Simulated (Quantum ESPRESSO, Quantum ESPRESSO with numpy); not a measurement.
# ZnSe (Stilleite) under biaxial strain, [110] free, part 3 of 3

How do the gap, the valleys and the masses of ZnSe (Stilleite) change in a film strained to its substrate, grown along [110]? The cell was relaxed beforehand at this level; its volume lies 3.5 % over that of the starting entry.

Quantum ESPRESSO 7.5; DFT PBE, spin-orbit coupling, plane waves, PseudoDojo fully relativistic norm-conserving pseudopotentials, table fr-pbe-0.4-standard.

So far, gap (eV): step 4 (band edges, strain +0 %) 1.03; step 8 (strain 0.005) 0.988; step 10 (strain -0.01) 1.05; step 12 (strain 0.01) 0.944; step 14 (strain -0.02) 1.05.

**16. Band edges, strain +2 %**

File bands.in:

```
&control
  verbosity = 'high'
   calculation = 'bands'
   prefix = 'x'
   outdir = './tmp'
   pseudo_dir = './pseudo'
/
&system
  nbnd = 52
   ibrav = 0
   nat = 2
   ntyp = 2
   ecutwfc = 86.0
   occupations = 'smearing'
   smearing = 'gaussian'
   degauss = 0.001
   noncolin = .true.
   lspinorb = .true.
/
&electrons
  diago_full_acc = .true.
  diago_thr_init = 1.0d-9
   conv_thr = 1.0d-10
   mixing_beta = 0.7
   electron_maxstep = 100
/
ATOMIC_SPECIES
 Zn     65.3800  Zn.upf
 Se     78.9710  Se.upf
CELL_PARAMETERS angstrom
    -0.047626097    2.875805129    2.923431226
     2.875805129   -0.047626097    2.923431226
     2.828179031    2.828179031    0.000000000
ATOMIC_POSITIONS crystal
 Zn     0.002401124   0.002401124  -0.002401124
 Se     0.747598876   0.747598876   0.752401124
K_POINTS crystal
 106
   0.000000000  0.000000000  0.000000000 1
  -0.000060639  0.003661589  0.003600949 1
   0.003661589 -0.000060639  0.003600949 1
   0.003722228  0.003722228  0.000000000 1
   0.002546256  0.002546256  0.005092511 1
  -0.002632013  0.002632013  0.000000000 1
   0.002589134  0.005221147  0.002546256 1
  -0.002674891 -0.000042879  0.002546256 1
      [... 98 more points cut here ...]
```

Started as:

```console
$ OMP_NUM_THREADS=1 mpirun -n 4 pw.x -nk 4 -in bands.in > bands.out
```

Output:

```text
[banner, memory and clock lines left out]
Program PWSCF v.7.5

     Atomic positions and unit cell read from directory:
     ./tmp/x.save/

     Message from routine setup:
     using ibrav=0 with symmetry is DISCOURAGED, use correct ibrav instead

     G-vector sticks info

     bravais-lattice index     =            0
     lattice parameter (alat)  =       7.7499  a.u.
     unit-cell volume          =     326.2265 (a.u.)^3
     number of atoms/cell      =            2
     number of atomic types    =            2
     number of electrons       =        36.00
[...]
19.0086  19.0090  20.1917  20.1920

          k =-0.0000 0.0000 0.0052 (  4417 PWs)   bands (ev):

  -117.5868-117.5868 -73.8212 -73.8212 -70.7574 -70.7574 -70.7554 -70.7554
[...]
19.0120  19.0120  20.1950  20.1950

     [... levels at further points cut ...]
          k = 0.0113-0.0113-0.0113 (  4413 PWs)   bands (ev):

  -117.5868-117.5868 -73.8212 -73.8212 -70.7574 -70.7574 -70.7554 -70.7554
[...]
7.5288   7.5494   7.6841   7.6874   8.5805   8.5848  13.1164  13.1168
    13.3472  13.3476  13.5373  13.5375  17.2288  17.2290  18.6793  18.6802
    18.9882  18.9893  20.2098  20.2112

     XML data file, pseudopotentials, collected wavefunctions
```

It took 2 min on 4 MPI ranks of Arm Neoverse V1, shared host; peak memory 0.15 GiB; 7.9 min of CPU time.

Principal masses from central differences at 0.008 and 0.03 1/Å; none where several bands meet, where no mass tensor could be fitted or where the gap at the point is too small for a parabola; 0.04 and 0.08 1/Å away from Γ, extrapolated to zero step, since the plane-wave count jumps with k; none for the valence maximum, since another band lies close below it and the curvature changes within a few kT or between the two step lengths. Band extrema:

```
      band  point  k1  k2  k3  valleys in the zone  degeneracy  E - E_VBM (eV)  direct gap there (eV)  m1 (m_e)  m2 (m_e)  m3 (m_e)  DOS mass of one valley (m_e)  conductivity mass (m_e)  non-parabolicity (1/eV)
conduction      Γ   0   0   0                    1           2          0.8502                 0.8502    0.0804    0.0816    0.0834                        0.0818                   0.0818                        1
   valence      Γ   0   0   0                    1           2               0                 0.8502         -         -         -                             -                        -                        -
```

The gap is 0.850 eV, -179 meV against the first member of the series.

**17. Cell, strain -3 %**

The cell differs from the one that the last finished run ended in (a 4.101 → 3.988 Å, b 4.101 → 3.988 Å, c 4.000 → 4.151 Å, α 60.8 → 58.6°, β 60.8 → 58.6°, γ 60.5 → 59.1°).

File relax.in:

```
&control
   calculation = 'relax'
   prefix = 'x'
   outdir = './tmp'
   pseudo_dir = './pseudo'
   tprnfor = .true.
   tstress = .true.
   forc_conv_thr = 1.5d-04
   etot_conv_thr = 1.0d-06
   nstep = 40
/
&system
   ibrav = 0
   nat = 2
   ntyp = 2
   ecutwfc = 86.0
   occupations = 'smearing'
   smearing = 'gaussian'
   degauss = 0.001
   noncolin = .true.
   lspinorb = .true.
/
&electrons
   conv_thr = 1.0d-10
   mixing_beta = 0.7
   electron_maxstep = 100
/
&ions
/
ATOMIC_SPECIES
 Zn     65.3800  Zn.upf
 Se     78.9710  Se.upf
CELL_PARAMETERS angstrom
     0.077509773    2.857635547    2.780125774
     2.857635547    0.077509773    2.780125774
     2.935145320    2.935145320    0.000000000
ATOMIC_POSITIONS crystal
 Zn     0.000000000   0.000000000   0.000000000
 Se     0.750000000   0.750000000   0.750000000
K_POINTS automatic
 6 6 6 0 0 0
```

Started as:

```console
$ OMP_NUM_THREADS=1 mpirun -n 4 pw.x -nk 4 -in relax.in > relax.out
```

Output:

```text
[banner, memory and clock lines left out]
Program PWSCF v.7.5

     Message from routine setup:
     using ibrav=0 with symmetry is DISCOURAGED, use correct ibrav instead

     G-vector sticks info

     bravais-lattice index     =            0
     lattice parameter (alat)  =       7.5355  a.u.
     unit-cell volume          =     306.1858 (a.u.)^3
     number of atoms/cell      =            2
     number of atomic types    =            2
[...]
bfgs converged in   6 scf cycles and   5 bfgs steps
     (criteria: energy <  1.0E-06 Ry, force <  1.5E-04 Ry/Bohr)

     End of BFGS Geometry Optimization

     Final energy             =    -660.5640472510 Ry

     File ./tmp/x.bfgs deleted, as requested
Begin final coordinates

ATOMIC_POSITIONS (crystal)
Zn              -0.0049677956       -0.0049677956        0.0049677956
Se               0.7549677956        0.7549677956        0.7450322044
End final coordinates

     XML data file, charge density, pseudopotentials, collected wavefunctions
[key lines of the parts left out:]
!    total energy              =    -660.56404725 Ry
the Fermi energy is     9.1500 ev
convergence has been achieved in   3 iterations
```

The job ended after 6.8 min (4 MPI ranks; peak memory 0.21 GiB; 27 min of CPU time).

With a free strain of +2.41 %, built into this cell, the stress on the free axis is gone.

**18. Band edges, strain -3 %**

File bands.in:

```
&control
  verbosity = 'high'
   calculation = 'bands'
   prefix = 'x'
   outdir = './tmp'
   pseudo_dir = './pseudo'
/
&system
  nbnd = 52
   ibrav = 0
   nat = 2
   ntyp = 2
   ecutwfc = 86.0
   occupations = 'smearing'
   smearing = 'gaussian'
   degauss = 0.001
   noncolin = .true.
   lspinorb = .true.
/
&electrons
  diago_full_acc = .true.
  diago_thr_init = 1.0d-9
   conv_thr = 1.0d-10
   mixing_beta = 0.7
   electron_maxstep = 100
/
ATOMIC_SPECIES
 Zn     65.3800  Zn.upf
 Se     78.9710  Se.upf
CELL_PARAMETERS angstrom
     0.077509773    2.857635547    2.780125774
     2.857635547    0.077509773    2.780125774
     2.935145320    2.935145320    0.000000000
ATOMIC_POSITIONS crystal
 Zn    -0.004967796  -0.004967796   0.004967796
 Se     0.754967796   0.754967796   0.745032204
K_POINTS crystal
 106
   0.000000000  0.000000000  0.000000000 1
   0.000098689  0.003638455  0.003737143 1
   0.003638455  0.000098689  0.003737143 1
   0.003539766  0.003539766  0.000000000 1
   0.002642559  0.002642559  0.005285118 1
  -0.002502993  0.002502993  0.000000000 1
   0.002572776  0.005075769  0.002642559 1
  -0.002433209  0.000069783  0.002642559 1
      [... 98 more points cut here ...]
```

Started as:

```console
$ OMP_NUM_THREADS=1 mpirun -n 4 pw.x -nk 4 -in bands.in > bands.out
```

Output:

```text
[banner, memory and clock lines left out]
Program PWSCF v.7.5

     Atomic positions and unit cell read from directory:
     ./tmp/x.save/

     Message from routine setup:
     using ibrav=0 with symmetry is DISCOURAGED, use correct ibrav instead

     G-vector sticks info

     bravais-lattice index     =            0
     lattice parameter (alat)  =       7.5355  a.u.
     unit-cell volume          =     306.1858 (a.u.)^3
     number of atoms/cell      =            2
     number of atomic types    =            2
     number of electrons       =        36.00
[...]
20.1452  20.1459  21.2343  21.2348

          k =-0.0000 0.0000 0.0051 (  4079 PWs)   bands (ev):

  -116.7760-116.7760 -73.0139 -73.0139 -69.9508 -69.9508 -69.9475 -69.9475
[...]
20.1444  20.1444  21.2324  21.2324

     [... levels at further points cut ...]
          k = 0.0110-0.0110-0.0110 (  4087 PWs)   bands (ev):

  -116.7760-116.7760 -73.0139 -73.0139 -69.9508 -69.9508 -69.9475 -69.9475
[...]
8.4837   8.4987   8.6219   8.6481   9.7395   9.7457  13.9606  13.9606
    14.2978  14.2982  14.5930  14.5938  18.4381  18.4384  19.6902  19.6916
    20.1179  20.1203  21.2710  21.2723

     XML data file, pseudopotentials, collected wavefunctions
```

Wall time 1.9 min (4 MPI ranks); peak memory 0.15 GiB; 7.7 min of CPU time.

Principal masses from central differences at 0.008 and 0.03 1/Å; none where several bands meet, where no mass tensor could be fitted or where the gap at the point is too small for a parabola; 0.04 and 0.08 1/Å away from Γ, extrapolated to zero step, since the plane-wave count jumps with k. Band extrema:

| band | point | k1 | k2 | k3 | valleys in the zone | degeneracy | E - E_VBM (eV) | direct gap there (eV) | m1 (m_e) | m2 (m_e) | m3 (m_e) | DOS mass of one valley (m_e) | conductivity mass (m_e) | non-parabolicity (1/eV) |
| --- | --- | --- | --- | --- | --- | --- | --- | --- | --- | --- | --- | --- | --- | --- |
| conduction | Γ | 0 | 0 | 0 | 1 | 2 | 1.05 | 1.05 | 0.0912 | 0.0933 | 0.0993 | 0.0945 | 0.0945 | 0.84 |
| valence | Γ | 0 | 0 | 0 | 1 | 2 | 0 | 1.05 | 0.109 | 0.231 | 1.13 | 0.306 | 0.209 | 7.5 |

The gap is 1.050 eV, +20 meV against the first member of the series.

**19. Cell, strain +3 %**

The cell differs from the one that the last finished run ended in (a 3.988 → 4.126 Å, b 3.988 → 4.126 Å, c 4.151 → 3.976 Å, α 58.6 → 61.2°, β 58.6 → 61.2°, γ 59.1 → 60.8°).

relax.in: that of step 17 with these lines changed.

```diff
@@ -33,5 +33,5 @@
 CELL_PARAMETERS angstrom
-     0.077509773    2.857635547    2.780125774
-     2.857635547    0.077509773    2.780125774
-     2.935145320    2.935145320    0.000000000
+    -0.070205121    2.881887195    2.952092316
+     2.881887195   -0.070205121    2.952092316
+     2.811682073    2.811682073    0.000000000
 ATOMIC_POSITIONS crystal
```

Started as:

```console
$ OMP_NUM_THREADS=1 mpirun -n 4 pw.x -nk 4 -in relax.in > relax.out
```

Output:

```text
[banner, memory and clock lines left out]
Program PWSCF v.7.5

     Message from routine setup:
     using ibrav=0 with symmetry is DISCOURAGED, use correct ibrav instead

     G-vector sticks info

     bravais-lattice index     =            0
     lattice parameter (alat)  =       7.7973  a.u.
     unit-cell volume          =     330.7141 (a.u.)^3
     number of atoms/cell      =            2
     number of atomic types    =            2
[...]
bfgs converged in   6 scf cycles and   5 bfgs steps
     (criteria: energy <  1.0E-06 Ry, force <  1.5E-04 Ry/Bohr)

     End of BFGS Geometry Optimization

     Final energy             =    -660.5642393524 Ry

     File ./tmp/x.bfgs deleted, as requested
Begin final coordinates

ATOMIC_POSITIONS (crystal)
Zn               0.0033151882        0.0033151882       -0.0033151882
Se               0.7466848118        0.7466848118        0.7533151882
End final coordinates

     XML data file, charge density, pseudopotentials, collected wavefunctions
[key lines of the parts left out:]
!    total energy              =    -660.56423935 Ry
the Fermi energy is     8.1193 ev
convergence has been achieved in   3 iterations
```

Elapsed: 6.7 min, on 4 MPI ranks; peak memory 0.22 GiB; 27 min of CPU time.

With a free strain of -1.90 %, built into this cell, the stress on the free axis is gone.

**20. Band edges, strain +3 %**

File bands.in:

```
&control
  verbosity = 'high'
   calculation = 'bands'
   prefix = 'x'
   outdir = './tmp'
   pseudo_dir = './pseudo'
/
&system
  nbnd = 52
   ibrav = 0
   nat = 2
   ntyp = 2
   ecutwfc = 86.0
   occupations = 'smearing'
   smearing = 'gaussian'
   degauss = 0.001
   noncolin = .true.
   lspinorb = .true.
/
&electrons
  diago_full_acc = .true.
  diago_thr_init = 1.0d-9
   conv_thr = 1.0d-10
   mixing_beta = 0.7
   electron_maxstep = 100
/
ATOMIC_SPECIES
 Zn     65.3800  Zn.upf
 Se     78.9710  Se.upf
CELL_PARAMETERS angstrom
    -0.070205121    2.881887195    2.952092316
     2.881887195   -0.070205121    2.952092316
     2.811682073    2.811682073    0.000000000
ATOMIC_POSITIONS crystal
 Zn     0.003315188   0.003315188  -0.003315188
 Se     0.746684812   0.746684812   0.753315188
K_POINTS crystal
 106
   0.000000000  0.000000000  0.000000000 1
  -0.000089388  0.003669333  0.003579945 1
   0.003669333 -0.000089388  0.003579945 1
   0.003758721  0.003758721  0.000000000 1
   0.002531403  0.002531403  0.005062806 1
  -0.002657817  0.002657817  0.000000000 1
   0.002594610  0.005252427  0.002531403 1
  -0.002721024 -0.000063207  0.002531403 1
      [... 98 more points cut here ...]
```

Started as:

```console
$ OMP_NUM_THREADS=1 mpirun -n 4 pw.x -nk 4 -in bands.in > bands.out
```

Output:

```text
[banner, memory and clock lines left out]
Program PWSCF v.7.5

     Atomic positions and unit cell read from directory:
     ./tmp/x.save/

     Message from routine setup:
     using ibrav=0 with symmetry is DISCOURAGED, use correct ibrav instead

     G-vector sticks info

     bravais-lattice index     =            0
     lattice parameter (alat)  =       7.7973  a.u.
     unit-cell volume          =     330.7141 (a.u.)^3
     number of atoms/cell      =            2
     number of atomic types    =            2
     number of electrons       =        36.00
[...]
18.8641  18.8644  19.8658  19.8662

          k = 0.0000-0.0000 0.0053 (  4449 PWs)   bands (ev):

  -117.7581-117.7581 -73.9918 -73.9918 -70.9284 -70.9284 -70.9256 -70.9256
[...]
18.8675  18.8675  19.8695  19.8695

     [... levels at further points cut ...]
          k = 0.0114-0.0114-0.0114 (  4460 PWs)   bands (ev):

  -117.7581-117.7581 -73.9918 -73.9918 -70.9284 -70.9284 -70.9256 -70.9256
[...]
7.3000   7.3315   7.5287   7.5335   8.3259   8.3325  12.8461  12.8466
    13.1731  13.1736  13.4381  13.4383  16.9879  16.9881  18.3820  18.3826
    18.8448  18.8458  19.8859  19.8871

     XML data file, pseudopotentials, collected wavefunctions
```

The job ended after 1.9 min (4 MPI ranks; peak memory 0.15 GiB).

Principal masses from central differences at 0.008 and 0.03 1/Å; none where several bands meet, where no mass tensor could be fitted or where the gap at the point is too small for a parabola; 0.04 and 0.08 1/Å away from Γ, extrapolated to zero step, since the plane-wave count jumps with k. Band extrema:

```csv
band,point,k1,k2,k3,valleys in the zone,degeneracy,E - E_VBM (eV),direct gap there (eV),m1 (m_e),m2 (m_e),m3 (m_e),DOS mass of one valley (m_e),conductivity mass (m_e),non-parabolicity (1/eV)
conduction,Γ,0,0,0,1,2,0.7504,0.7504,0.0772,0.0773,0.0815,0.0786,0.0786,1.1
valence,Γ,0,0,0,1,2,0,0.7504,0.0786,0.384,0.662,0.271,0.178,8.6
```

The gap is 0.750 eV, -279 meV against the first member of the series.

**21. The series**

This step: DFT PBE, spin-orbit coupling, plane waves, PseudoDojo fully relativistic norm-conserving pseudopotentials, table fr-pbe-0.4-standard (Quantum ESPRESSO with numpy post-processing).

In-plane strain imposed, axis 110 free. Series, by row:

```
imposed strain  strain of the first free axis  strain of the second free axis  pressure (GPa)  volume (Å³/atom)  gap (eV)  VBM  CBM  electron conductivity mass (m_e)  hole conductivity mass (m_e)  next valence level below the top (eV)
         -0.03                        0.02409                               -            2.34             22.69      1.05    Γ    Γ                            0.0945                         0.209                                 0.1536
         -0.02                         0.0156                               -            1.54             22.96     1.053    Γ    Γ                            0.0923                             -                                 0.1062
         -0.01                        0.00756                               -            0.76             23.25     1.046    Γ    Γ                              0.09                             -                                  0.056
        -0.005                        0.00376                               -            0.38              23.4     1.038    Γ    Γ                            0.0888                             -                                  0.029
             0                              0                               -            0.01             23.54      1.03    Γ    Γ                            0.0875                         0.762                                      -
         0.005                       -0.00341                               -           -0.36              23.7    0.9882    Γ    Γ                            0.0861                             -                                 0.0297
          0.01                       -0.00681                               -           -0.72             23.85    0.9444    Γ    Γ                            0.0847                             -                                 0.0612
          0.02                       -0.01323                               -            -1.4             24.17    0.8502    Γ    Γ                            0.0818                             -                                 0.1276
          0.03                       -0.01899                               -           -2.04              24.5    0.7504    Γ    Γ                            0.0786                         0.178                                 0.1959
```

**22. What came out**

```yaml
strain_minus_3: gap 1.050 eV, electron conductivity mass 0.0945 mₑ
strain_minus_2: gap 1.053 eV, electron conductivity mass 0.0923 mₑ
strain_minus_1: gap 1.046 eV, electron conductivity mass 0.09 mₑ
strain_minus_0p5: gap 1.038 eV, electron conductivity mass 0.0888 mₑ
strain_plus_0: gap 1.030 eV, electron conductivity mass 0.0875 mₑ
strain_plus_0p5: gap 0.988 eV, electron conductivity mass 0.0861 mₑ
strain_plus_1: gap 0.944 eV, electron conductivity mass 0.0847 mₑ
strain_plus_2: gap 0.850 eV, electron conductivity mass 0.0818 mₑ
strain_plus_3: gap 0.750 eV, electron conductivity mass 0.0786 mₑ
```

What this shows: Under compression the gap changes by +7 meV for each per cent of compression (line through 5 points, worst residual 5 meV). Under tension the gap changes by -93 meV for each per cent of tension (line through 5 points, worst residual 4 meV). At small strain the free axis responds with -0.72 times the imposed strain. The strain splits the valence top: the next level lies 56 meV below it at -1 % and 61 meV below it at +1 %. The structure type is kept, and no dislocations or phase changes relieve the strain. Valleys keep the names that they have in the unstrained crystal. Masses in the series are curvatures where the edge is a single band and thermal averages where it is degenerate or crowded, so they are not all alike in kind. Semilocal functionals usually give gaps that are too small, and light masses that are too light along with them. Principal masses come from a fit over all directions and scatter against single directions by up to about 15 % where the bands are not parabolic.

[Launcher and loader lines and one remark on files are left out of these logs.]

[Logs are printed without paths, hosts, clocks, repeated set-up lines and the standing remarks that a program may print on its own settings, such as how far it seeks lower states.]

[Hosts, paths, dates, database ids (printed as entryN), source tags and the programs' standing remarks are cut or masked in the printed files.]
